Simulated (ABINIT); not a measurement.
## Calcium (Fm-3m): phonons and their coupling to the electrons

Aim: phonons of metallic Calcium (Fm-3m) and how strongly they couple to the electrons.

Method: DFT PBE, scalar-relativistic, plane waves, PseudoDojo norm-conserving pseudopotentials, in ABINIT 10.8.3.

### Step 1. Starting point

It takes space group Fm-3m (No. 225, cubic). The conventional cell has a = 5.588 Å, b = 5.588 Å, c = 5.588 Å, α = 90.00°, β = 90.00°, γ = 90.00°. Nearest to Ca lie 12 Ca at 3.95 Å.

As a file:

```cif
data_structure
_symmetry_space_group_name_H-M 'Fm-3m'
_symmetry_Int_Tables_number 225
_cell_length_a 5.5884
_cell_length_b 5.5884
_cell_length_c 5.5884
_cell_angle_alpha 90.000
_cell_angle_beta 90.000
_cell_angle_gamma 90.000
_cell_volume 174.53
loop_
_atom_site_label
_atom_site_type_symbol
_atom_site_symmetry_multiplicity
_atom_site_Wyckoff_symbol
_atom_site_fract_x
_atom_site_fract_y
_atom_site_fract_z
_atom_site_occupancy
Ca1 Ca 4 a 0.00000 0.00000 0.00000 1
```

### Step 2. A first look

A first run with smearing and empty bands tells whether the crystal has a gap, which decides between fixed occupations and smearing later on.

Contents of probe.abi:

```
# ground state
tolvrs 1.0d-08
prtden 1
prtwf 1

# basis, mesh and filling
ecut 28.0
ngkpt 6 6 6
nshiftk 1
shiftk 0.0 0.0 0.0
istwfk *1
occopt 7
tsmear 0.005
nband 11
nstep 100
diemac 9.0
prtebands 0
prtgsr 0

# cell and atoms
acell 3*1.0 Angstrom
rprim 
    0.0 2.7942 2.7942
    2.7942 0.0 2.7942
    2.7942 2.7942 0.0
ntypat 1
znucl 20
natom 1
typat 1
xred 
    0.0 0.0 0.0
pp_dirpath "./pseudo"
pseudos "Ca.upf"
```

The run is started by

```bash
$ OMP_NUM_THREADS=1 mpirun -n 8 abinit probe.abi > probe.log
```

Numbers of over 12 decimals in the logs are rounded to 6 here.

probe.abo, the main output file:

```text
[banners, grids, parts of the stress and lines that vanish by symmetry left out]
- input  file    -> probe.abi
- output file    -> probe.abo
- root for input  files -> probei
[...]
Symmetries : space group Fm -3 m (#225); Bravais cF (face-center cubic)
[...]
mpw =        2100          nfft =       46656          nkpt =          16
[...]
== DATASET  1 ==================================================================
[...]
cutoff_energies: {ecut:  28.0, pawecutdg:  -1.0, }
[...]
ETOT  1  -38.701673584634    -3.870E+01 6.609E-02 1.332E+00
 ETOT  2  -38.711304545333    -9.631E-03 1.222E-02 6.244E-02
 ETOT  3  -38.711314729800    -1.018E-05 4.615E-03 1.154E-02
 ETOT  4  -38.711316459144    -1.729E-06 6.669E-04 1.757E-04
 ETOT  5  -38.711316472741    -1.360E-08 3.523E-04 1.606E-06
 ETOT  6  -38.711316472955    -2.142E-10 5.636E-04 6.004E-08
 ETOT  7  -38.711316472965    -9.720E-12 4.288E-04 8.737E-10
 At SCF step    7       vres2   =  8.74E-10 < tolvrs=  1.00E-08 =>converged.
[...]
sigma(1 1)=  3.28276646E-05  sigma(3 2)=  0.00000000E+00
  sigma(2 2)=  3.28276646E-05  sigma(3 1)=  0.00000000E+00
  sigma(3 3)=  3.28276646E-05  sigma(2 1)=  0.00000000E+00
[...]
convergence: {deltae: -9.720E-12, res2:  8.737E-10, residm:  4.288E-04, diffor: null, }
etotal    :  -3.87113165E+01
[...]
sigma(1 1)=  3.28276646E-05  sigma(3 2)=  0.00000000E+00
  sigma(2 2)=  3.28276646E-05  sigma(3 1)=  0.00000000E+00
  sigma(3 3)=  3.28276646E-05  sigma(2 1)=  0.00000000E+00
[...]
- sigma(1 1)=  9.65823238E-01  sigma(3 2)=  0.00000000E+00
- sigma(2 2)=  9.65823238E-01  sigma(3 1)=  0.00000000E+00
- sigma(3 3)=  9.65823238E-01  sigma(2 1)=  0.00000000E+00
[...]
fcart     -0.0000000000E+00 -0.0000000000E+00 -0.0000000000E+00
           strten      3.2827664606E-05  3.2827664606E-05  3.2827664606E-05
================================================================================

[key lines of the parts left out:]
pressure_GPa:  -9.6582E-01
```

Wall time 2.7 s (8 MPI ranks of Arm Neoverse V1, shared host); 21 s of CPU time.

Numbers from this step:

| Quantity | Value |
| --- | --- |
| volume per atom | 43.63 Å³ |
| pressure | -0.9658 GPa |
| gap on the k-mesh | 0 eV |

No gap opens on this mesh, so smearing is kept; the printed pressure holds the stress of the finite basis too.

### Step 3. Relaxing the cell and atoms

The harmonic expansion needs vanishing forces, and a free crystal bears no stress, so cell and atoms are brought to rest. Stress is more sensitive to the basis than forces are: the last 3 Ha under the cutoff are smoothed with ecutsm, and the cutoff is raised above that of the later runs.

Contents of relax.abi:

```
# relaxation
ionmov 2
optcell 2
dilatmx 1.08
ntime 40
tolmxf 1.0d-05
tolvrs 1.0d-14
prtwf 0
prtden 0
chksymtnons 0

# basis, mesh and filling
ecut 35.0
ecutsm 3.0
ngkpt 8 8 8
nshiftk 1
shiftk 0.0 0.0 0.0
istwfk *1
occopt 7
tsmear 0.01
nband 11
nstep 100
diemac 1000000.0
prtebands 0
prtgsr 0

# cell and atoms
acell 3*1.0 Angstrom
rprim 
    0.0 2.7942 2.7942
    2.7942 0.0 2.7942
    2.7942 2.7942 0.0
ntypat 1
znucl 20
natom 1
typat 1
xred 
    0.0 0.0 0.0
pp_dirpath "./pseudo"
pseudos "Ca.upf"
```

The run is started by

```bash
$ OMP_NUM_THREADS=1 mpirun -n 8 abinit relax.abi > relax.log
```

relax.abo, the main output file:

```text
[banners, grids, parts of the stress and lines that vanish by symmetry left out]
- input  file    -> relax.abi
- output file    -> relax.abo
- root for input  files -> relaxi
[...]
Symmetries : space group Fm -3 m (#225); Bravais cF (face-center cubic)
[...]
mpw =        3695          nfft =       91125          nkpt =          29
[...]
== DATASET  1 ==================================================================
[...]
cutoff_energies: {ecut:  35.0, pawecutdg:  -1.0, }
[...]
ETOT  1  -38.701339894832    -3.870E+01 1.198E-01 2.241E+00
 ETOT  2  -38.713088830346    -1.175E-02 6.700E-02 1.666E-01
 ETOT  3  -38.713095622694    -6.792E-06 5.388E-03 1.730E-02
 ETOT  4  -38.713096552406    -9.297E-07 3.128E-03 3.502E-04
 ETOT  5  -38.713096576482    -2.408E-08 3.222E-03 2.020E-05
[...]
At SCF step   10       vres2   =  3.63E-15 < tolvrs=  1.00E-14 =>converged.
[...]
sigma(1 1)=  1.83254127E-05  sigma(3 2)=  0.00000000E+00
  sigma(2 2)=  1.83254127E-05  sigma(3 1)=  0.00000000E+00
  sigma(3 3)=  1.83254127E-05  sigma(2 1)=  0.00000000E+00
[...]
convergence: {deltae: -3.034E-12, res2:  3.627E-15, residm:  4.684E-05, diffor: null, }
etotal    :  -3.87130966E+01
[...]
ETOT  1  -38.713092572530    -3.871E+01 6.886E-05 1.715E-01
[...]
At SCF step    9       vres2   =  4.97E-16 < tolvrs=  1.00E-14 =>converged.
[...]
sigma(1 1)=  1.74516415E-05  sigma(3 2)=  0.00000000E+00
  sigma(2 2)=  1.74516415E-05  sigma(3 1)=  0.00000000E+00
  sigma(3 3)=  1.74516415E-05  sigma(2 1)=  0.00000000E+00
[...]
convergence: {deltae: -3.070E-12, res2:  4.968E-16, residm:  2.195E-05, diffor: null, }
etotal    :  -3.87131053E+01
[...]
ETOT  1  -38.707615056653    -3.871E+01 6.966E-02 6.865E+01
[...]
At SCF step   10       vres2   =  5.69E-16 < tolvrs=  1.00E-14 =>converged.
[...]
sigma(1 1)= -5.34947190E-07  sigma(3 2)=  0.00000000E+00
  sigma(2 2)= -5.34947190E-07  sigma(3 1)=  0.00000000E+00
  sigma(3 3)= -5.34947190E-07  sigma(2 1)=  0.00000000E+00
[...]
convergence: {deltae: -2.750E-12, res2:  5.688E-16, residm:  1.051E-04, diffor: null, }
etotal    :  -3.87131856E+01
[...]
ETOT  1  -38.713181789848    -3.871E+01 9.978E-06 5.365E-02
[...]
ETOT  8  -38.713185676972    -1.037E-12 4.016E-06 3.450E-14
 ETOT  9  -38.713185676972    -3.837E-13 1.221E-06 1.090E-16
 At SCF step    9       vres2   =  1.09E-16 < tolvrs=  1.00E-14 =>converged.
[...]
sigma(1 1)=  1.42366837E-08  sigma(3 2)=  0.00000000E+00
  sigma(2 2)=  1.42366837E-08  sigma(3 1)=  0.00000000E+00
  sigma(3 3)=  1.42366837E-08  sigma(2 1)=  0.00000000E+00
[...]
convergence: {deltae: -3.837E-13, res2:  1.090E-16, residm:  1.221E-06, diffor: null, }
etotal    :  -3.87131857E+01
[...]
At Broyd/MD step   4, gradients are converged :
[...]
sigma(1 1)=  1.42366837E-08  sigma(3 2)=  0.00000000E+00
  sigma(2 2)=  1.42366837E-08  sigma(3 1)=  0.00000000E+00
  sigma(3 3)=  1.42366837E-08  sigma(2 1)=  0.00000000E+00
[...]
- sigma(1 1)=  4.18857696E-04  sigma(3 2)=  0.00000000E+00
- sigma(2 2)=  4.18857696E-04  sigma(3 1)=  0.00000000E+00
- sigma(3 3)=  4.18857696E-04  sigma(2 1)=  0.00000000E+00
[...]
fcart     -0.0000000000E+00 -0.0000000000E+00 -0.0000000000E+00
           strten      1.4236683726E-08  1.4236683726E-08  1.4236683724E-08
================================================================================

[key lines of the parts left out:]
pressure_GPa:  -4.1886E-04
Total energy (etotal) [Ha]= -3.87131856769723E+01
```

The job ended after 25 s (8 MPI ranks; 3.4 min of CPU time).

Step by step:

| step | energy less that of the first step (eV) | largest force (eV/Å) | volume (Å³) |
| --- | --- | --- | --- |
| 1 | 0.0000 | 0.0000 | 43.63 |
| 2 | -0.0002 | 0.0000 | 43.56 |
| 3 | -0.0024 | 0.0000 | 42.19 |
| 4 | -0.0024 | 0.0000 | 42.23 |

| conventional cell, symmetrised | before | after | change |
| --- | --- | --- | --- |
| a (Å) | 5.588 | 5.528 | -1.1 % |
| b (Å) | 5.588 | 5.528 | -1.1 % |
| c (Å) | 5.588 | 5.528 | -1.1 % |
| volume (Å³/atom) | 43.63 | 42.23 | -3.2 % |

Final coordinates:

```xyz
1
Lattice="0.0000 2.7639 2.7639 2.7639 0.0000 2.7639 2.7639 2.7639 0.0000" Properties=species:S:1:pos:R:3 pbc="T T T"
Ca    0.0000    0.0000    0.0000
```

This step gave:

```
volume per atom : 42.23 Å³
pressure        : -4.19e-4 GPa
```

The volume changes by -3.2 % in this run and stands -3.2 % from the first cell.

### Step 4. Self-consistent run for the response

The response is built on these wavefunctions, so the potential is converged far more tightly than an energy would need. Smearing stays on, as the first look found no gap above 0.3 eV.

Contents of gs.abi:

```
# ground state
tolvrs 1.0d-16
prtden 1
prtwf 1

# basis, mesh and filling
ecut 28.0
ngkpt 8 8 8
nshiftk 1
shiftk 0.0 0.0 0.0
istwfk *1
occopt 7
tsmear 0.01
nband 11
nstep 100
diemac 1000000.0
prtebands 0
prtgsr 0

# cell and atoms
acell 3*1.0 Angstrom
rprim 
    0.0 2.76386458 2.76386458
    2.76386458 0.0 2.76386458
    2.76386458 2.76386458 0.0
ntypat 1
znucl 20
natom 1
typat 1
xred 
    0.0 0.0 0.0
pp_dirpath "./pseudo"
pseudos "Ca.upf"
```

The run is started by

```bash
$ OMP_NUM_THREADS=1 mpirun -n 8 abinit gs.abi > gs.log
```

gs.abo, the main output file:

```text
[banners, grids, parts of the stress and lines that vanish by symmetry left out]
- input  file    -> gs.abi
- output file    -> gs.abo
- root for input  files -> gsi
[...]
Symmetries : space group Fm -3 m (#225); Bravais cF (face-center cubic)
[...]
mpw =        2044          nfft =       46656          nkpt =          29
[...]
== DATASET  1 ==================================================================
[...]
cutoff_energies: {ecut:  28.0, pawecutdg:  -1.0, }
[...]
ETOT  1  -38.700870921997    -3.870E+01 1.277E-01 1.112E+00
 ETOT  2  -38.712804113770    -1.193E-02 7.386E-03 7.755E-02
 ETOT  3  -38.712809841702    -5.728E-06 3.131E-03 8.257E-03
 ETOT  4  -38.712810724649    -8.829E-07 2.384E-03 1.391E-04
 ETOT  5  -38.712810742724    -1.807E-08 1.106E-03 7.214E-06
[...]
ETOT 10  -38.712810743606     7.461E-13 5.064E-05 9.948E-16
 ETOT 11  -38.712810743607    -1.087E-12 1.931E-05 7.925E-18
 At SCF step   11       vres2   =  7.92E-18 < tolvrs=  1.00E-16 =>converged.
[...]
sigma(1 1)=  1.27317610E-05  sigma(3 2)=  0.00000000E+00
  sigma(2 2)=  1.27317610E-05  sigma(3 1)=  0.00000000E+00
  sigma(3 3)=  1.27317610E-05  sigma(2 1)=  0.00000000E+00
[...]
convergence: {deltae: -1.087E-12, res2:  7.925E-18, residm:  1.931E-05, diffor: null, }
etotal    :  -3.87128107E+01
[...]
sigma(1 1)=  1.27317610E-05  sigma(3 2)=  0.00000000E+00
  sigma(2 2)=  1.27317610E-05  sigma(3 1)=  0.00000000E+00
  sigma(3 3)=  1.27317610E-05  sigma(2 1)=  0.00000000E+00
[...]
- sigma(1 1)=  3.74581342E-01  sigma(3 2)=  0.00000000E+00
- sigma(2 2)=  3.74581342E-01  sigma(3 1)=  0.00000000E+00
- sigma(3 3)=  3.74581342E-01  sigma(2 1)=  0.00000000E+00
[...]
fcart     -0.0000000000E+00 -0.0000000000E+00 -0.0000000000E+00
           strten      1.2731761028E-05  1.2731761028E-05  1.2731761028E-05
================================================================================

[key lines of the parts left out:]
pressure_GPa:  -3.7458E-01
```

Elapsed: 4.8 s, on 8 MPI ranks; 38 s of CPU time.

Read from the output:

* pressure: -0.3746 GPa

The cell stands at -0.37 GPa: the relaxation ran with a smoothed and higher cutoff, and the difference is a stress of the finite basis.

(Part 1 of 5 ends here.)

[Host names and launcher messages were left out of these logs when they were recorded.]

[Logs are printed without paths, hosts, clocks, repeated set-up lines and the standing remarks that a program may print on its own settings, such as how far it seeks lower states.]

[Hosts, paths, dates, database ids (printed as entryN), source tags and the programs' standing remarks are cut or masked in the printed files.]
